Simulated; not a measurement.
**The vacancy V_N in AlN (P6_3mc) at charge −1**

One charge state (−1) of a vacancy in AlN (P6_3mc), run in a cell of 72 host atoms with 1 N taken out.

Main program and level: unnamed code; plane-wave PAW DFT, r2SCAN; relaxation and single points of a defect supercell at fixed charge in a uniform background.

## 1. Starting point

The cell holds 71 atoms: 36 Al and 35 N. Its edges and angles: a = 9.320 Å, b = 9.320 Å, c = 9.957 Å, α = 90.0°, β = 90.0°, γ = 120.0°. It derives from AlN (space group P6_3mc). Nearest the centre at fractional (0.556, 0.444, 0.440): Al26 at 1.89 Å, Al57 at 1.89 Å, Al34 at 1.89 Å, Al33 at 1.90 Å, N63 at 3.07 Å, N32 at 3.07 Å, N28 at 3.07 Å, N59 at 3.07 Å. The cell carries charge −1.

Structure file:

```xyz
71
Lattice="9.3201 0.0000 0.0000 -4.6600 8.0714 0.0000 0.0000 0.0000 9.9571" Properties=species:S:1:pos:R:3 pbc="T T T"
Al    1.5533    0.8968    2.4853
Al    0.0000    1.7937    4.9746
N     1.5533    0.8968    4.3851
N     0.0000    1.7937    1.8958
Al    1.5533    0.8968    7.4639
Al    0.0000    1.7937    9.9532
N     1.5533    0.8968    9.3637
N     0.0000    1.7937    6.8744
Al    0.0000    3.5873    2.4853
Al   -1.5533    4.4841    4.9746
N     0.0000    3.5873    4.3851
N    -1.5533    4.4841    1.8958
Al    0.0000    3.5873    7.4639
Al   -1.5533    4.4841    9.9532
N     0.0000    3.5873    9.3637
N    -1.5533    4.4841    6.8744
Al   -1.5533    6.2778    2.4853
Al   -3.1067    7.1746    4.9746
N    -1.5533    6.2778    4.3851
N    -3.1067    7.1746    1.8958
Al   -1.5533    6.2778    7.4639
Al   -3.1067    7.1746    9.9532
N    -1.5533    6.2778    9.3637
N    -3.1067    7.1746    6.8744
Al    4.6600    0.8968    2.4853
Al    3.1067    1.7937    4.9746
N     4.6600    0.8968    4.3851
N     3.1067    1.7937    1.8958
Al    4.6600    0.8968    7.4639
Al    3.1067    1.7937    9.9532
N     4.6600    0.8968    9.3637
N     3.1067    1.7937    6.8744
Al    3.1067    3.5873    2.4853
Al    1.5533    4.4841    4.9746
N     1.5533    4.4841    1.8958
Al    3.1067    3.5873    7.4639
Al    1.5533    4.4841    9.9532
N     3.1067    3.5873    9.3637
N     1.5533    4.4841    6.8744
Al    1.5533    6.2778    2.4853
Al    0.0000    7.1746    4.9746
N     1.5533    6.2778    4.3851
N     0.0000    7.1746    1.8958
Al    1.5533    6.2778    7.4639
Al    0.0000    7.1746    9.9532
N     1.5533    6.2778    9.3637
N     0.0000    7.1746    6.8744
Al    7.7667    0.8968    2.4853
Al    6.2134    1.7937    4.9746
N     7.7667    0.8968    4.3851
N     6.2134    1.7937    1.8958
Al    7.7667    0.8968    7.4639
Al    6.2134    1.7937    9.9532
N     7.7667    0.8968    9.3637
N     6.2134    1.7937    6.8744
Al    6.2134    3.5873    2.4853
Al    4.6600    4.4841    4.9746
N     6.2134    3.5873    4.3851
N     4.6600    4.4841    1.8958
Al    6.2134    3.5873    7.4639
Al    4.6600    4.4841    9.9532
N     6.2134    3.5873    9.3637
N     4.6600    4.4841    6.8744
Al    4.6600    6.2778    2.4853
Al    3.1067    7.1746    4.9746
N     4.6600    6.2778    4.3851
N     3.1067    7.1746    1.8958
Al    4.6600    6.2778    7.4639
Al    3.1067    7.1746    9.9532
N     4.6600    6.2778    9.3637
N     3.1067    7.1746    6.8744
```

Screening for the image-charge correction: ε∞ = (4.48, 4.48, 4.71), ε0 = (8.13, 8.13, 9.66), from a response run on this crystal (DFPT, PBEsol) at that run's own cell.

The cell's shortest repeat is 9.3 Å.

The total moment is held at 2 μB.

## 2. Relaxation, r2SCAN

Random displacements of about 0.05 Å break the site symmetry at the start, so that the relaxation can reach a distorted minimum if there is one. Forces are taken at one point at (¼, ¼, ¼). The cell holds 1 electron more than the neutral one, with a uniform background that keeps it neutral on the whole. The moment is locked at 2 μB to get this spin state; other moments, where tried, are runs of their own.

Input file qm1_M2.relax/input.yaml:

```yaml
crystal:
  lattice:
    - [9.32008818, 9.0e-08, 0.0]
    - [-4.66004417, 8.07143309, 0.0]
    - [0.0, 0.0, 9.95712071]
  atoms:
    - { symbol: Al, position: [0.22222222, 0.11111111, 0.24960226] }
    - { symbol: Al, position: [0.11111111, 0.22222222, 0.49960226] }
    - { symbol: "N", position: [0.22222222, 0.11111111, 0.44039774] }
    - { symbol: "N", position: [0.11111111, 0.22222222, 0.19039774] }
    - { symbol: Al, position: [0.22222222, 0.11111111, 0.74960226] }
    - { symbol: Al, position: [0.11111111, 0.22222222, 0.99960226] }
    - { symbol: "N", position: [0.22222222, 0.11111111, 0.94039774] }
    - { symbol: "N", position: [0.11111111, 0.22222222, 0.69039774] }
    - { symbol: Al, position: [0.22222222, 0.44444444, 0.24960226] }
    - { symbol: Al, position: [0.11111111, 0.55555556, 0.49960226] }
    - { symbol: "N", position: [0.22222222, 0.44444444, 0.44039774] }
    - { symbol: "N", position: [0.11111111, 0.55555556, 0.19039774] }
    - { symbol: Al, position: [0.22222222, 0.44444444, 0.74960226] }
    - { symbol: Al, position: [0.11111111, 0.55555556, 0.99960226] }
    - { symbol: "N", position: [0.22222222, 0.44444444, 0.94039774] }
    - { symbol: "N", position: [0.11111111, 0.55555556, 0.69039774] }
    - { symbol: Al, position: [0.22222222, 0.77777778, 0.24960226] }
    - { symbol: Al, position: [0.11111111, 0.88888889, 0.49960226] }
    - { symbol: "N", position: [0.22222222, 0.77777778, 0.44039774] }
    - { symbol: "N", position: [0.11111111, 0.88888889, 0.19039774] }
    - { symbol: Al, position: [0.22222222, 0.77777778, 0.74960226] }
    - { symbol: Al, position: [0.11111111, 0.88888889, 0.99960226] }
    - { symbol: "N", position: [0.22222222, 0.77777778, 0.94039774] }
    - { symbol: "N", position: [0.11111111, 0.88888889, 0.69039774] }
    - { symbol: Al, position: [0.55555556, 0.11111111, 0.24960226] }
    - { symbol: Al, position: [0.44444444, 0.22222222, 0.49960226] }
    - { symbol: "N", position: [0.55555556, 0.11111111, 0.44039774] }
    - { symbol: "N", position: [0.44444444, 0.22222222, 0.19039774] }
    - { symbol: Al, position: [0.55555556, 0.11111111, 0.74960226] }
    - { symbol: Al, position: [0.44444444, 0.22222222, 0.99960226] }
    - { symbol: "N", position: [0.55555556, 0.11111111, 0.94039774] }
    - { symbol: "N", position: [0.44444444, 0.22222222, 0.69039774] }
    - { symbol: Al, position: [0.55555556, 0.44444444, 0.24960226] }
    - { symbol: Al, position: [0.44444444, 0.55555556, 0.49960226] }
    - { symbol: "N", position: [0.44444444, 0.55555556, 0.19039774] }
    - { symbol: Al, position: [0.55555556, 0.44444444, 0.74960226] }
    - { symbol: Al, position: [0.44444444, 0.55555556, 0.99960226] }
    - { symbol: "N", position: [0.55555556, 0.44444444, 0.94039774] }
    - { symbol: "N", position: [0.44444444, 0.55555556, 0.69039774] }
    - { symbol: Al, position: [0.55555556, 0.77777778, 0.24960226] }
    - { symbol: Al, position: [0.44444444, 0.88888889, 0.49960226] }
    - { symbol: "N", position: [0.55555556, 0.77777778, 0.44039774] }
    - { symbol: "N", position: [0.44444444, 0.88888889, 0.19039774] }
    - { symbol: Al, position: [0.55555556, 0.77777778, 0.74960226] }
    - { symbol: Al, position: [0.44444444, 0.88888889, 0.99960226] }
    - { symbol: "N", position: [0.55555556, 0.77777778, 0.94039774] }
    - { symbol: "N", position: [0.44444444, 0.88888889, 0.69039774] }
    - { symbol: Al, position: [0.88888889, 0.11111111, 0.24960226] }
    - { symbol: Al, position: [0.77777778, 0.22222222, 0.49960226] }
    - { symbol: "N", position: [0.88888889, 0.11111111, 0.44039774] }
    - { symbol: "N", position: [0.77777778, 0.22222222, 0.19039774] }
    - { symbol: Al, position: [0.88888889, 0.11111111, 0.74960226] }
    - { symbol: Al, position: [0.77777778, 0.22222222, 0.99960226] }
    - { symbol: "N", position: [0.88888889, 0.11111111, 0.94039774] }
    - { symbol: "N", position: [0.77777778, 0.22222222, 0.69039774] }
    - { symbol: Al, position: [0.88888889, 0.44444444, 0.24960226] }
    - { symbol: Al, position: [0.77777778, 0.55555556, 0.49960226] }
    - { symbol: "N", position: [0.88888889, 0.44444444, 0.44039774] }
    - { symbol: "N", position: [0.77777778, 0.55555556, 0.19039774] }
    - { symbol: Al, position: [0.88888889, 0.44444444, 0.74960226] }
    - { symbol: Al, position: [0.77777778, 0.55555556, 0.99960226] }
    - { symbol: "N", position: [0.88888889, 0.44444444, 0.94039774] }
    - { symbol: "N", position: [0.77777778, 0.55555556, 0.69039774] }
    - { symbol: Al, position: [0.88888889, 0.77777778, 0.24960226] }
    - { symbol: Al, position: [0.77777778, 0.88888889, 0.49960226] }
    - { symbol: "N", position: [0.88888889, 0.77777778, 0.44039774] }
    - { symbol: "N", position: [0.77777778, 0.88888889, 0.19039774] }
    - { symbol: Al, position: [0.88888889, 0.77777778, 0.74960226] }
    - { symbol: Al, position: [0.77777778, 0.88888889, 0.99960226] }
    - { symbol: "N", position: [0.88888889, 0.77777778, 0.94039774] }
    - { symbol: "N", position: [0.77777778, 0.88888889, 0.69039774] }
  host:
    repeats: [3, 3, 2]
    atoms:
      - { symbol: Al, position: [0.66666667, 0.33333333, 0.49920451] }
      - { symbol: Al, position: [0.33333333, 0.66666667, 0.99920451] }
      - { symbol: "N", position: [0.66666667, 0.33333333, 0.88079549] }
      - { symbol: "N", position: [0.33333333, 0.66666667, 0.38079549] }
total_charge: -1
basis:
  ecutwfc: 500
  xc_grid: 2
hamiltonian:
  xc: r2scan
kpoints:
  mp_grid: { grid: [1, 1, 1], shift: [0.25, 0.25, 0.25] }
magnetization:
  spin_polarized: true
  initial_magnetization: 2
  spin_locking: { lock_magnetization: hard }
scf:
  occupations: { method: fixed }
  max_iter: 60
output:
  forces: true
  charged_corrections:
    epsilon: [4.48, 4.48, 4.71]
    static_epsilon: [8.13, 8.13, 9.66]
    defect_position: [0.555556, 0.444444, 0.440398]
relax:
  f_tol: 0.02
  max_steps: 80
  random_displacement: { amplitude: 0.05, seed: 6721 }
checkpoint:
  write: "../qm1_M2.relax.run"
  compress: false
  write_wavefunctions: true
  write_every: 100000
```

Started as:

```sh
$ dft run input.yaml --threads 4 --pin off --max-ram 7536MiB --backend cpu --events-out ev --progress --plain --runs-dir out
```

Numbers of over 12 decimals in the logs are rounded to 6 here.

What it wrote:

```text
[... repeated set-up lines and file paths are left out, and long positions are rounded to six places ...]
Warning: This run holds its total moment fixed (magnetization.spin_locking.lock_magnetization: hard) and mixes its density by anderson or broyden (scf.mixing.algorithm, typed or taken by auto). [...]
Engine: dft, aarch64-unknown-linux-gnu
Pseudopotentials: kind: paw
Pseudopotential: Al, paw, valence charge 3, recommended cutoff 500 eV (meta_gga), Al.paw
Pseudopotential: N, paw, valence charge 5, recommended cutoff 500 eV (meta_gga), N.paw
Functional definition: r2SCAN
  parameter k0 = 0.174
  parameter k1 = 0.065
  parameter a1 = 4.9479
  exchange = r2scan_x(k0 = k0, k1 = k1, a1 = a1)
  correlation = r2scan_c
Crystal: 71 atoms, lattice volume = 749.039 Å³
Basis set: ecut = 500 eV, 18913 PW (Γ), exchange–correlation on 144×144×150 points (8 copies of the dense FFT grid, shifted against one another)
Bands: 214, of which v1, the nominal top of the filled ones, is band 142 counted from 1 (141 counted from 0)
Symmetry: 1 space group operations
k-points: 1
Non-local potential: Al, projectors of the file, l = 0: 2, l = 1: 2, l = 2: 1
Non-local potential: N, projectors of the file, l = 0: 2, l = 1: 2, l = 2: 1
PAW form: soft (Blöchl's): semilocal exchange-correlation on the pseudo side does not see the compensation charge
PAW frozen core: Al, regenerated for the run's functional (the file was generated under x = pbe(κ = 0.804, μ = 0.219515), c = pbe(β = 0.066725))
PAW frozen core: N, regenerated for the run's functional (the file was generated under x = pbe(κ = 0.804, μ = 0.219515), c = pbe(β = 0.066725))
PAW one-centre angular grid: Al, 302 points (default); XC on 160 Gauss nodes
PAW one-centre angular grid: N, 302 points (default); XC on 160 Gauss nodes
Initial density: superposition of atomic densities (chi_scale 0.1, normalization cell, long waves kept (reshape's long-wave potential 0.20 eV rms))
Starting moments: Σ|m| = 2 μB on 71 of 71 sites
Initial wavefunctions: pseudopotential atomic-orbital guess
Functional: x = r2scan, c = r2scan; τ floored in thin density (d = 2e-4 eV/Å³)
SCF iter   1: F=—  HF=-33053.524744 eV  |F-HF|=—  |Δ(HF+E_count)|=         —  Δρ=6.48e-2 (↑6.37e-2 ↓6.48e-2)  dr2=1.54e2  dr2_τ=4.85e0  dr2_m=1.15e-1  M=2.000 μB ∫|m|=2.005 μB  β_m=1.20  ethr=3.10e-3  ⟨swp⟩=5.0  Hψ=1360  notcnv=0  defer=132
preconditioner: auto → Resta (q_TF=auto, 2.321 Å⁻¹)  ε∞=3.3  [insulator: Δε(μ)=0.119 eV  Ē_g=15.074 eV  n_scr=144 (ndim 8)  ℏωp=22.9 eV  f_vac=0.000  ε∞_Penn≈3.3]
spin=Collinear: Resta preconditioning applied to the charge; magnetization (m = ρ↑ − ρ↓) channel mixes plain (no charge-response kernel on spin).
SCF iter   2: F=—  HF=-33024.849473 eV  |F-HF|=—  |Δ(HF+E_count)|=    2.87e1  Δρ=3.34e-2 (↑3.34e-2 ↓3.33e-2)  dr2=4.20e1  dr2_τ=3.87e-1  dr2_m=3.70e-3  M=2.000 μB ∫|m|=2.141 μB  β_m=1.20  ethr=3.10e-3  ⟨swp⟩=3.0  Hψ=746  notcnv=0  defer=137  κ⁻¹=1.0e0(r=1)
SCF iter   3: F=—  HF=-33020.949543 eV  |F-HF|=—  |Δ(HF+E_count)|=    3.90e0  Δρ=1.72e-2 (↑1.72e-2 ↓1.72e-2)  dr2=5.87e0  dr2_τ=5.93e-2  dr2_m=1.35e-3  M=2.000 μB ∫|m|=2.207 μB  β_m=1.20  ethr=3.10e-3  ⟨swp⟩=2.5  Hψ=668  notcnv=0  defer=136  κ⁻¹=6.7e-2(r=2)
SCF iter   4: F=—  HF=-33021.587634 eV  |F-HF|=—  |Δ(HF+E_count)|=   6.38e-1  Δρ=1.14e-2 (↑1.13e-2 ↓1.14e-2)  dr2=2.00e0  dr2_τ=2.94e-2  dr2_m=6.26e-4  M=2.000 μB ∫|m|=2.180 μB  β_m=1.20  ethr=2.07e-3  ⟨swp⟩=2.0  Hψ=380  notcnv=0  defer=137  κ⁻¹=6.7e-3(r=3)
SCF iter   5: F=—  HF=-33021.766892 eV  |F-HF|=—  |Δ(HF+E_count)|=   1.79e-1  Δρ=1.40e-3 (↑1.40e-3 ↓1.22e-3)  dr2=4.64e-2  dr2_τ=6.21e-4  dr2_m=6.10e-4  M=2.000 μB ∫|m|=2.153 μB  β_m=1.20  ethr=7.04e-4  ⟨swp⟩=3.0  Hψ=413  notcnv=0  defer=138  κ⁻¹=9.8e-5(r=4)
SCF iter   6: F=—  HF=-33021.770861 eV  |F-HF|=—  |Δ(HF+E_count)|=   3.97e-3  Δρ=9.21e-4 (↑9.21e-4 ↓8.21e-4)  dr2=2.13e-2  dr2_τ=1.75e-4  dr2_m=1.82e-4  M=2.000 μB ∫|m|=2.150 μB  β_m=1.20  ethr=1.63e-5  ⟨swp⟩=4.0  Hψ=693  notcnv=0  defer=140  κ⁻¹=7.8e-5(r=5)
SCF iter   7: F=—  HF=-33021.772221 eV  |F-HF|=—  |Δ(HF+E_count)|=   1.36e-3  Δρ=5.49e-4 (↑5.49e-4 ↓4.27e-4)  dr2=9.98e-3  dr2_τ=2.46e-5  dr2_m=8.00e-5  M=2.000 μB ∫|m|=2.154 μB  β_m=1.20  ethr=7.52e-6  ⟨swp⟩=3.5  Hψ=519  notcnv=0  defer=140  κ⁻¹=9.2e-6(r=6)
SCF iter   8: F=—  HF=-33021.771240 eV  |F-HF|=—  |Δ(HF+E_count)|=   9.81e-4  Δρ=3.46e-4 (↑3.46e-4 ↓2.90e-4)  dr2=5.03e-3  dr2_τ=8.45e-6  dr2_m=3.05e-5  M=2.000 μB ∫|m|=2.153 μB  β_m=1.20  ethr=3.51e-6  ⟨swp⟩=3.0  Hψ=644  notcnv=0  defer=140  κ⁻¹=6.4e-6(r=7)
SCF iter   9: F=—  HF=-33021.770168 eV  |F-HF|=—  |Δ(HF+E_count)|=   1.07e-3  Δρ=1.94e-4 (↑1.59e-4 ↓1.94e-4)  dr2=8.94e-4  dr2_τ=6.12e-6  dr2_m=3.72e-5  M=2.000 μB ∫|m|=2.155 μB  β_m=1.20  ethr=1.77e-6  ⟨swp⟩=3.0  Hψ=581  notcnv=0  defer=140  κ⁻¹=3.3e-6(r=8)
SCF iter  10: F=—  HF=-33021.770920 eV  |F-HF|=—  |Δ(HF+E_count)|=   7.52e-4  Δρ=1.05e-4 (↑1.05e-4 ↓8.09e-5)  dr2=2.19e-4  dr2_τ=1.51e-6  dr2_m=2.86e-5  M=2.000 μB ∫|m|=2.153 μB  β_m=1.20  ethr=3.15e-7  ⟨swp⟩=3.0  Hψ=582  notcnv=0  defer=140  κ⁻¹=3.5e-6(r=8)
[...]
relax step  10: F+E_penalty+E_count = -33024.35608203 eV  Δ(F+E_penalty+E_count) = -1.022e-8 eV  max|allowed force component| = 9.696e-3 eV/Å  Δτ_max = 0.0000 Å  (2 SCF iters, accepted)
NSCF: frozen V_eff on 1 k-points
the band table was solved once a step of the walk had ended and its energy, with any forces and stress, was formed, with the checks that follow a solve (2357 applications of the Hamiltonian). They found nothing against the state; [...]
iter 1 solved again at ethr=1.28e-11 eV; its pass at ethr=3.10e-3 eV (dr2=3.65e-8 eV) is discarded
SCF iter   1: F=—  HF=-33024.356082 eV  |F-HF|=—  |Δ(HF+E_count)|=         —  Δρ=1.30e-6 (↑1.30e-6 ↓1.26e-6)  dr2=3.64e-8  dr2_τ=2.45e-10  dr2_m=1.57e-10  M=2.000 μB ∫|m|=2.179 μB  β_m=1.20  ethr=1.28e-11  ⟨swp⟩=1.0  Hψ=1196  notcnv=0
SCF iter   2: F=-33024.356082 eV  HF=-33024.356082 eV  |F-HF|=1.02e-8  |Δ(HF+E_count)|=   8.86e-9  Δρ=9.66e-7 (↑9.66e-7 ↓9.58e-7)  dr2=2.13e-8  dr2_τ=1.34e-10  dr2_m=1.64e-11  M=2.000 μB ∫|m|=2.179 μB  ethr=1.28e-11  ⟨swp⟩=3.0  Hψ=723  notcnv=0
SCF 11 converged in 2 iterations: F = -33024.356082 eV  dr2 = 2.13e-8
NSCF: frozen V_eff on 1 k-points
the band table was solved once a step of the walk had ended and its energy, with any forces and stress, was formed, with the checks that follow a solve (1556 applications of the Hamiltonian). They found nothing against the state; [...]
SCF converged after 2 iterations
Stability not checked: this state was not tested for a lower state beside it, because the mixer in use, unlike msr1, does not test its closes by its own steps (another_mixer; see scf.mixing.algorithm and scf.lower_state_search)
Magnetization: 2.0000 μB (143.0000 up, 141.0000 down)
Absolute magnetization: 2.1897 μB (∫|ρ↑−ρ↓|, with the PAW one-centre terms)
Spin contamination: 0.0211 ħ² per cell (⟨S²⟩ above its minimum at these occupations)
Per-site moments (μB) at R_I (Å): [(-0.000355022, 0.778517), (-0.000125108, 0.775758), (0.032412, 0.767676), [... 68 left out ...]
Free energy (F): -33024.356082 eV
Harris-Foulkes:  -33024.356082 eV  (|F-HF|=1.02e-8)
Internal energy: -33024.356082 eV  (E = F + TS)
E sigma→0 (E₀):  -33024.356082 eV
Fermi energy:    10.192661 (↑ 10.192661, ↓ 7.338364) eV
--- Per-component energies (eV) ---
  E_band       = 398.596699
  E_kinetic    = 5654.828422
  E_local      = -8047.658642  (includes V_loc(G=0)·N_el)
  E_nonlocal   = 1912.612229
  E_hartree    = 2847.606258
  E_xc         = -3506.172523
  E_vxc        = -4215.597103  (∫ρ·V_xc dr)
  E_paw        = -21559.504720  (= ΣΔE_a)
  E_vpaw       = -826.799270  (= ΣTr[D̂ρ^β])
  E_aug_tail   = 0.000659  (compensation charges beyond the density's cutoff)
  E_vtau       = 225.997936  (kinetic-family band-sum trace: ∫τ·v_τ [+ j·A + Jᵃ·Aᵃ] dr)
  E_ewald      = -10322.869114
  E_core_change = -3.198650  (= ΣΔE_core)
  E_smearing   = -0.000000  (= −TS)
  E_closure    = 0.000000  (closes the sum)
  E_deformation_potential = -17.095867  (in the stress; not in F)
  Σ components = -33024.356082   (vs F -33024.356082, Δ=0.00e0)
--- Forces (eV/Å), atoms counted from 1 ---
  atom   1  Al     0.00164213    -0.00215108     0.00180591
  atom   2  Al    -0.00108949    -0.00345343    -0.00163249
  [... 23 atoms left out ...]
  atom  26  Al    -0.00604370     0.00704905    -0.00165597
  [... 1 atom left out ...]
  atom  28  N      0.00225243    -0.00081629    -0.00412440
  [... 3 atoms left out ...]
  atom  32  N     -0.00053108    -0.00449071     0.00068420
  atom  33  Al     0.00355430    -0.00415094     0.00573270
  atom  34  Al    -0.00156170    -0.00061491     0.00510113
  atom  35  N     -0.00196277     0.00139532    -0.00443532
  [... 3 atoms left out ...]
  atom  39  N     -0.00060974     0.00140792    -0.00925078
  [... 17 atoms left out ...]
  atom  57  Al    -0.00970080     0.00272493    -0.00288175
  [... 1 atom left out ...]
  atom  59  N      0.00283143    -0.00096274    -0.00436153
  [... 3 atoms left out ...]
  atom  63  N      0.00321463     0.00229383     0.00368837
  [... 8 atoms left out ...]
  max |Σ_I F_I| component: 1.95e-2 eV/Å
--- Charged-cell corrections in eV (Makov–Payne, q = -1.000 e, ε = [8.130, 8.130, 9.660]) ---
  F (periodic)     = -33024.356082  (uncorrected; the corrections below are reported, never added to it)
  E_corr1          = +0.263119  (monopole, q²α_M/2ε̄L, of the cell on which ε is isotropic)
  F Makov-Payne    = -33024.092963  (F + E_corr1; no measured alignment; for a localised charge, not one spread in a band: unchecked)
  no potential alignment in this run, which stands beside a crystal: run the host's input off dft write-host-input, and read the two finished runs by dft place-levels (neither reads a slab, a wire or a sheet, whose cell leaves a vacuum)
--- Band table (eV) ---
  k-point 0 ↑: bands = ["-8.8546", "-8.5548", "-8.4941", "-8.3869", [... 206 left out ...] "17.6372", "17.6628", "17.9193", "18.0603"]
  k-point 0 ↓: bands = ["-8.8388", "-8.5447", "-8.4684", "-8.3678", [... 206 left out ...] "17.6853", "17.7061", "18.0486", "18.1671"]
--- Relaxed structure (10 steps of the walk, 10 accepted, 0 SCFs on fresh bases) ---
  F+E_penalty+E_count = -33024.35608203 eV   max|allowed force component| = 9.696e-3 eV/Å
  atoms:
    - { symbol: Al, position: [0.222545, 0.110030, 0.249030] }
    - { symbol: Al, position: [0.112848, 0.223029, 0.498957] }
    [... 23 atoms left out ...]
    - { symbol: Al, position: [0.440500, 0.233453, 0.495065] }
    [... 1 atom left out ...]
    - { symbol: N, position: [0.442828, 0.217385, 0.184605] }
    [... 3 atoms left out ...]
    - { symbol: N, position: [0.443587, 0.219821, 0.690102] }
    - { symbol: Al, position: [0.559857, 0.439427, 0.254023] }
    - { symbol: Al, position: [0.453175, 0.545969, 0.504281] }
    - { symbol: N, position: [0.446876, 0.552247, 0.191400] }
    [... 3 atoms left out ...]
    - { symbol: N, position: [0.441344, 0.557640, 0.696796] }
    [... 17 atoms left out ...]
    - { symbol: Al, position: [0.765619, 0.558572, 0.494963] }
    [... 1 atom left out ...]
    - { symbol: N, position: [0.781795, 0.556303, 0.184507] }
    [... 3 atoms left out ...]
    - { symbol: N, position: [0.779168, 0.555425, 0.690082] }
    [... 8 atoms left out ...]
```

Elapsed: 4.9 min, on 4 threads of Arm Neoverse V1, shared host; peak memory 2.6 GiB.

[end of part 1 of 2]

[Logs are printed without paths, hosts, clocks, repeated set-up lines and the standing remarks that a program may print on its own settings, such as how far it seeks lower states.]

[Hosts, paths, dates, database ids (printed as entryN), source tags and the programs' standing remarks are cut or masked in the printed files.]

[A defect's name tells the site on which it was built; relaxed atoms can leave that site.]

[For some hosts the program warned that the k-mesh of the response run may be too coarse for force constants and the static dielectric constant; such warnings are not shown here.]
